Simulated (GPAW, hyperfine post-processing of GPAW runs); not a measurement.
# Reading the 31P spectrum of CrPO4

Calculated values: DFT, revPBE+U, plane-wave PAW, GPAW setups, collinear spin, scalar-relativistic (GPAW), contact and point-dipole shifts scaled to 340 K with Θ = 0 K (a pure Curie law); spin-only moments, above the ordering temperature.

```cif
data_structure
_symmetry_space_group_name_H-M 'P 1'
_symmetry_Int_Tables_number 1
_cell_length_a 4.6696
_cell_length_b 4.6696
_cell_length_c 6.1428
_cell_angle_alpha 90.000
_cell_angle_beta 90.000
_cell_angle_gamma 112.853
_cell_volume 123.43
loop_
_atom_site_label
_atom_site_type_symbol
_atom_site_fract_x
_atom_site_fract_y
_atom_site_fract_z
_atom_site_occupancy
Cr1 Cr 0.00000 0.00000 0.50000 1
Cr2 Cr 0.00000 0.00000 0.00000 1
P3 P 0.35213 0.64787 0.25000 1
P4 P 0.64787 0.35213 0.75000 1
O5 O 0.25104 0.74896 0.03778 1
O6 O 0.74896 0.25104 0.53778 1
O7 O 0.74896 0.25104 0.96222 1
O8 O 0.25104 0.74896 0.46221 1
O9 O 0.72157 0.76947 0.25000 1
O10 O 0.27843 0.23053 0.75000 1
O11 O 0.76947 0.72157 0.75000 1
O12 O 0.23053 0.27843 0.25000 1
```

31P MAS at 11.7 T (201.8 MHz), 60 kHz, 340 K; contact and dipolar shift alone, no orbital or quadrupolar part; lines under 1.5 % of the strongest are left out. Lines of the NMR spectrum (strongest = 100):

```
position (ppm)  intensity
        8945.3        2.7
        9242.6         11
        9539.8        100
        9837.1         14
```

Q: Find the isotropic shifts among the lines and assign them to the P sites.

Sidebands are spaced by 297 ppm (the spinning rate over the resonance of 201.8 MHz). An isotropic line need not be the tallest: it is the area-weighted centre of its own family of sidebands, and the one that stays put when the rate is changed. Isotropic shifts: 9540 ppm for atom 3 and the 1 atom equivalent to it (6 Cr through links of 125 to 128° (6)), reduced anisotropy -371 ppm.

The run (GPAW, SCF, revPBE+U, spin-polarised, CrPO4, 12 atoms, k-mesh 5×5×3, cutoff 500 eV) took 54 s on 4 MPI ranks of Arm Neoverse V1, shared host.

[Logs are printed without paths, hosts, clocks, repeated set-up lines and the standing remarks that a program may print on its own settings, such as how far it seeks lower states.]

[Hosts, paths, dates, database ids (printed as entryN), source tags and the programs' standing remarks are cut or masked in the printed files.]
